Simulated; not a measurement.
# In_Mg (−1) in a 72-atom cell of MgF2 (P4_2/mnm), part 2 of 2

Wanted: the geometry of In_Mg at charge −1 in MgF2 (P4_2/mnm), and the states that it brings. We take a cell of 72 host atoms with 1 Mg taken out and 1 In put in.

Plane-wave PAW DFT, PBEsol; relaxation and single points of a defect supercell at fixed charge in a uniform background.

So far: The structure; Geometry, PBEsol.

## 3. Single point on the relaxed structure

Level of this step: plane-wave PAW DFT, PBEsol; single point of a charged defect supercell on the structure relaxed with PBEsol; PAW set soft_1.

The relaxed structure is kept and the sampling changed to a 2×2×2 shifted mesh. This run also reports how far each state near the gap is spread.

The sampling is now a 2×2×2 shifted mesh.

qm1.point/input.yaml reads:

```yaml
crystal:
  checkpoint: "../qm1.relax.run"
  host: checkpoint
total_charge: -1
basis:
  ecutwfc: 420
  xc_grid: 2
hamiltonian:
  xc: pbesol
  pseudopotentials: { kind: paw, paw: { folder: soft_1 }, xc_functional: pbe }
kpoints:
  mp_grid: { grid: [2, 2, 2], shift: [0.5, 0.5, 0.5] }
scf:
  occupations: { method: fermi_dirac, width: 0.01 }
  max_iter: 60
output:
  forces: true
  eigenvalues: true
  charged_corrections:
    epsilon: [2.03, 2.03, 2.06]
    static_epsilon: [5.73, 5.73, 4.84]
    defect_position: [0.5, 0.5, 0.666667]
  eigenstates: { localisation: true }
  populations: true
  band_densities: [{ bands: [v1, v1] }, { bands: [c1, c1] }]
  write_density: true
  write_potential: true
  volumetric_format: npy
checkpoint:
  read: "../qm1.relax.run"
  write: "../qm1.point.run"
  compress: false
  write_wavefunctions: false
  write_every: 100000
```

The run is started by

```
$ dft run input.yaml --threads 4 --pin off --max-ram 7536MiB --backend cpu --events-out ev --progress --plain --runs-dir out
```

Numbers of over 12 decimals in the logs are rounded to 6 here.

Output:

```text
[...]
crystal.checkpoint: the structure is that of <dir>, a `relax` run, at its step 8: its result, under pbesol at a charge of -1 e; 72 atoms read, 0 with a starting moment; crystal.structure_sha256 for this input is
[...]
Crystal: 72 atoms, lattice volume = 791.292 Å³
Basis set: ecut = 420 eV, 15483 PW (Γ), exchange–correlation on 128×128×128 points (8 copies of the dense FFT grid, shifted against one another)
Bands: 362, of which v1, the nominal top of the filled ones, is band 290 counted from 1 (289 counted from 0)
Symmetry: 1 space group operations
[...]
k-points: 4 of 8 (time reversal used)
[...]
SCF iter   3: F=-88031.190009 eV  HF=-88031.190009 eV  |F-HF|=3.23e-8  |Δ(HF+E_count)|=   3.97e-7  Δρ=4.95e-6  dr2=9.95e-8  ethr=1.72e-11  ⟨swp⟩=12.0  Hψ=9952  notcnv=0
SCF 1 converged in 3 iterations: F = -88031.190009 eV  dr2 = 9.95e-8
[...]
SCF converged after 3 iterations
Free energy (F): -88031.190009 eV
[...]
Internal energy: -88031.190009 eV  (E = F + TS)
E sigma→0 (E₀):  -88031.190009 eV
Fermi energy:    8.468009 eV
[...]
--- Forces (eV/Å), atoms counted from 1 ---
  atom   1  Mg    -0.00397513    -0.00441538     0.00016050
  atom   2  Mg    -0.00129016     0.00182326    -0.00686286
  [... 12 atoms left out ...]
  atom  15  F     -0.00222705     0.00005423     0.00039957
  [... 12 atoms left out ...]
  atom  28  F      0.00319897    -0.00455878    -0.00040092
  [... 5 atoms left out ...]
  atom  34  F      0.00559238    -0.00500093     0.00006098
  atom  35  F      0.00514921    -0.00113079     0.00031296
  [... 12 atoms left out ...]
  atom  48  F     -0.00329809     0.00388157     0.00107202
  [... 5 atoms left out ...]
  atom  54  F     -0.00206251     0.00386073    -0.00134922
  [... 1 atom left out ...]
  atom  56  Mg    -0.00100892     0.00127716     0.00850791
  [... 5 atoms left out ...]
  atom  62  Mg    -0.00186729     0.00065797    -0.00952259
  [... 5 atoms left out ...]
  atom  68  In    -0.00784408     0.00344144     0.00009766
  [... 2 atoms left out ...]
  atom  71  F      0.00034531     0.00389712     0.00030146
  [... 1 atom left out ...]
  max |Σ_I F_I| component: 8.40e-5 eV/Å
[...]
F Makov-Payne    = n/a  (the rows are of the electrons' constant alone; dft place-levels tells what screens the charge)
[...]
--- Band table (eV) ---
[...]
[... further k-points left out ...]
--- Löwdin populations: 72 sites ---
  site symbol       q [e]
     0     Mg      8.3466
     1     Mg      8.3461
  [... 12 atoms left out ...]
    14      F      7.6986
  [... 12 atoms left out ...]
    27      F      7.7209
  [... 5 atoms left out ...]
    33      F      7.7209
    34      F      7.7742
  [... 12 atoms left out ...]
    47      F      7.7123
  [... 5 atoms left out ...]
    53      F      7.7123
  [... 1 atom left out ...]
    55     Mg      8.3506
  [... 5 atoms left out ...]
    61     Mg      8.3506
  [... 5 atoms left out ...]
    67     In     12.6597
  [... 2 atoms left out ...]
    70      F      7.6985
  [... 1 atom left out ...]
  spilling = 0.004246 (of n_electrons = 580.000000)
--- Band densities, each state counted as filled ---
  window                                       electrons  max residual (eV)  cut levels
  bands: [v1, v1]                               2.000000             1.1e-9           0
  bands: [c1, c1]                               2.000000             2.4e-4           0
```

Run time: 81 s. Hardware: 4 threads of Arm Neoverse V1, shared host; peak memory 4.9 GiB.

Reading the cycles: dr2 is the Hartree energy of the density residual (eV), the measure of convergence; HF is the Harris–Foulkes estimate of the energy, which meets the free energy F at convergence.

Under PBEsol at a 2×2×2 shifted mesh the largest force component on this structure is 0.01 eV/Å.

States next to the filling edge at the first k-point, on the run's own zero (eigenstates.tsv). The participation number counts the atoms that a state is spread over, of 72; bands count from 0.

```csv
spin,band,energy (eV),occupation,participation,largest share on,share
both,284,2.293,2.00,15.8,F34,0.12
both,285,2.342,2.00,8.8,F34,0.23
both,286,2.362,2.00,8.6,F48,0.21
both,287,2.426,2.00,6.6,F54,0.26
both,288,2.485,2.00,11.8,F54,0.18
both,289,6.881,2.00,4.2,In68,0.45
both,290,10.063,0.00,67.1,In68,0.03
both,291,10.761,0.00,24.2,In68,0.14
both,292,10.950,0.00,40.0,In68,0.09
both,293,11.511,0.00,47.3,F57,0.05
both,294,11.633,0.00,15.5,In68,0.20
```

Under PBEsol at the first k-point of a 2×2×2 shifted mesh, the highest filled state is spread over 4 of 72 atoms, and the lowest empty one, 3.18 eV above it, is spread over 67 of 72 atoms.

Löwdin populations of the atoms near the centre, and their excess over far atoms of the same element, which can also hold differences between inequivalent host sites (the log counts sites from 0):

```csv
atom,distance from the centre (Å),electrons,excess
In68,0.38,12.660,-
F28,2.25,7.721,-0.057
F34,2.25,7.721,-0.057
F15,2.25,7.699,-0.079
F71,2.25,7.699,-0.079
F48,2.59,7.712,-0.065
F54,2.59,7.712,-0.065
Mg62,3.11,8.351,0.004
```

Smooth density of the highest filled band in the ab plane at fractional z = 0.667, through the centre, with atoms of Mg and F and In within 0.45 Å of it.

Ten even steps from '0' (-0.10 Å⁻³) to '9' (0.29 Å⁻³), each cell a mean:
```
22222222222222222222222222
22222222222222222222222222
22222222222222222222222222
22222222222222222222222222
22222222222222222222222222
22222222222222223332222222
22222222222222223632222222
22222222222222239832222222
22222222222233225632222222
22222222222334332222222222
22222222223444444322222222
22222222223442245432222222
22222222223430036532222222
22222222323442256432222222
22222223762355565432233222
22222236982345544322233322
22222234332233333222222222
22222222222222222222222222
22222222222222222222222222
22222222222222223322222222
22222222222222222322222222
22222222222222222222222222
22222222222222222222222222
22222222222222222222222222
```
Columns run along a (9.3 Å), rows up along b (9.3 Å). Atoms in or near the plane, at fractional coordinates: Mg at (0.00, 0.00), F at (0.31, 0.35), F at (0.15, 0.14), Mg at (0.00, 0.50), F at (0.35, 0.85), F at (0.15, 0.65), Mg at (0.50, 0.00), F at (0.85, 0.34), F at (0.66, 0.15), In at (0.53, 0.47), F at (0.86, 0.85), F at (0.65, 0.69).

Smooth density of the lowest empty band in the ab plane at fractional z = 0.667, through the centre, with atoms of Mg and F and In within 0.45 Å of it.

Values in units of 1e-2 Å⁻³, 13 rows by 16 columns, each cell a mean:
```
0.3 0.5 0.5 0.4 0.2 0.1 0.2 0.2 0.3 0.4 0.4 0.3 0.2 0.1 0.1 0.2
0.5 0.5 0.5 0.3 0.2 2.0 0.5 0.2 0.3 0.3 0.3 0.2 0.1 1.2 1.2 0.1
0.4 0.4 0.3 0.3 0.1 0.5 0.1 0.1 0.2 0.1 0.1 0.1 0.1 0.4 0.4 0.2
0.3 0.1 0.6 0.1 0.2 0.2 0.2 0.2 0.1 0.2 1.6 0.6 0.1 0.2 0.3 0.4
0.3 0.3 2.0 0.2 0.2 0.3 0.3 0.3 0.2 0.2 0.9 0.3 0.2 0.3 0.4 0.5
0.3 0.2 0.1 0.1 0.2 0.2 0.5 0.7 0.6 0.4 0.2 0.2 0.2 0.3 0.4 0.4
0.3 0.3 0.3 0.2 0.1 0.2 0.5 0.6 0.3 0.4 0.6 0.4 0.3 0.3 0.3 0.3
0.3 0.4 0.3 0.1 0.2 0.4 0.2 0.5 0.5 0.6 0.7 0.4 0.1 0.2 0.2 0.2
0.4 0.3 0.2 0.1 1.4 1.6 0.1 0.3 0.6 0.6 0.5 0.3 0.1 1.5 1.2 0.1
0.3 0.2 0.1 0.1 0.1 0.1 0.1 0.2 0.3 0.2 0.2 0.2 0.1 0.2 0.1 0.2
0.3 0.2 1.0 0.2 0.2 0.3 0.3 0.3 0.2 0.1 1.0 0.5 0.2 0.3 0.4 0.4
0.3 0.2 1.5 0.2 0.2 0.4 0.4 0.4 0.3 0.1 1.2 0.5 0.2 0.4 0.5 0.5
0.3 0.2 0.2 0.2 0.3 0.4 0.4 0.3 0.3 0.2 0.2 0.2 0.3 0.4 0.4 0.3
```
Columns run along a (9.3 Å), rows up along b (9.3 Å). Atoms in or near the plane, at fractional coordinates: Mg at (0.00, 0.00), F at (0.31, 0.35), F at (0.15, 0.14), Mg at (0.00, 0.50), F at (0.35, 0.85), F at (0.15, 0.65), Mg at (0.50, 0.00), F at (0.85, 0.34), F at (0.66, 0.15), In at (0.53, 0.47), F at (0.86, 0.85), F at (0.65, 0.69).

Electrostatic potential energy in the ab plane at fractional z = 0.667, through the centre, with atoms of Mg and F and In within 0.45 Å of it. With pseudopotentials it is smooth inside the atoms' cores, unlike the true potential.

Values in eV, 13 rows by 16 columns, each cell a mean:
```
-36  -8   7  10  10   5   1 -25 -32  -5   8  10  10   6   1 -25
  3   6   9   9  -2 -34 -19   5   5   7   9  10   3 -31 -26   4
 10  10   9   8   2 -18  -5  10  11  10   8   8   5 -16 -10  10
 11   4 -12   0   8   9  10  11  11  -3 -31 -13   8   9  10  11
  7 -11 -38 -14   9  10  10  10   9  -1 -23  -5  10  10   9   7
-24  -2   0   8  11  11   8  -2 -12  -6   7  10  11   9   4 -18
-45 -11   7  11  11  10   4 -22 -31 -27  -1   9  11   9   0 -39
-10   3   9  10  -4  -9   4 -14 -26 -19   3  10   8  -8  -5  -6
  9   9  10   7 -27 -33   2   7   4   6   9   9  -1 -36 -25   8
 11  10   8   8   3   3  10  11  10  10   8   8   7  -1   4  11
 10  -3 -29  -8   8   9  10   9   9  -1 -30 -15   8   9  10  10
  0  -7 -28  -7  10  10   7   0  -2  -3 -24  -9  10   9   7   2
-41 -11   6  10  11   9   0 -35 -42 -10   7  10  11   9   2 -31
```
Columns run along a (9.3 Å; values clipped at the 3rd and 97th percentile), rows up along b (9.3 Å). Atoms in or near the plane, at fractional coordinates: Mg at (0.00, 0.00), F at (0.31, 0.35), F at (0.15, 0.14), Mg at (0.00, 0.50), F at (0.35, 0.85), F at (0.15, 0.65), Mg at (0.50, 0.00), F at (0.85, 0.34), F at (0.66, 0.15), In at (0.53, 0.47), F at (0.86, 0.85), F at (0.65, 0.69).

From the caveats of place-levels on the PBEsol run of this state at a 2×2×2 shifted mesh, each cut to its opening words:

- charge −1: its alignment with the host at atomic sites is doubtful: the mean over the far sites moves by +0.0671 eV from their farther parts to their nearer, more than [...]
- charge −1: its displacements don't fall off away from the defect: farther atoms stand 0.03 Å off the host's places

## 4. What came out

| Item | Value |
| --- | --- |
| charge | −1 |
| total moment | none, the run has no spin polarisation |
| energy gained in the first finished relaxation of this state as set up | 5.03 eV, from the randomly displaced start |
| largest displacement from the ideal sites | 0.61 Å |
| neighbours of In68 | F 2.33, F 2.33, F 2.38, F 2.38, F 2.50, F 2.50 Å |
| correction by place-levels, image charge and alignment (PBEsol) | 0.19 eV |
| move of In68 off its site | 0.38 Å |
| highest filled state at the first k-point | spread over 4 of 72 atoms |
| lowest empty state at the first k-point | 3.18 eV above it, spread over 67 of 72 atoms |

What this shows: At charge −1 the cell relaxes by 5.03 eV from its start (a figure that depends in part on that start) in its first finished relaxation; after the last one (PBEsol) atoms stand up to 0.61 Å from the ideal sites; at the first k-point the highest filled state is spread over 4 of 72 atoms and the lowest empty one lies 3.18 eV above it. place-levels (PBEsol) holds charge −1 at 0 μB, and puts (0/−1) at 5.26 eV above the valence top, with a gap of 6.89 eV. The energy fell by 5.032 eV from the randomly displaced start; against the sites as typed, F54 ends farthest off, by 0.61 Å, once the mean shift is taken out. Against a neutral run at the same places, place-levels reads the difference in charge as narrow (1.21 Å where it is widest against the cell, wide from 1.59 Å); the carrier so read can be that of either run. Keep in mind: PBEsol makes the gap too small and tends to spread out bound carriers; spin–orbit coupling, which can matter with heavy atoms, is left out.

[Logs are printed without paths, hosts, clocks, repeated set-up lines and the standing remarks that a program may print on its own settings, such as how far it seeks lower states.]

[Hosts, paths, dates, database ids (printed as entryN), source tags and the programs' standing remarks are cut or masked in the printed files.]

[A defect's name tells the site on which it was built; relaxed atoms can leave that site.]

[For some hosts the program warned that the k-mesh of the response run may be too coarse for force constants and the static dielectric constant; such warnings are not shown here.]
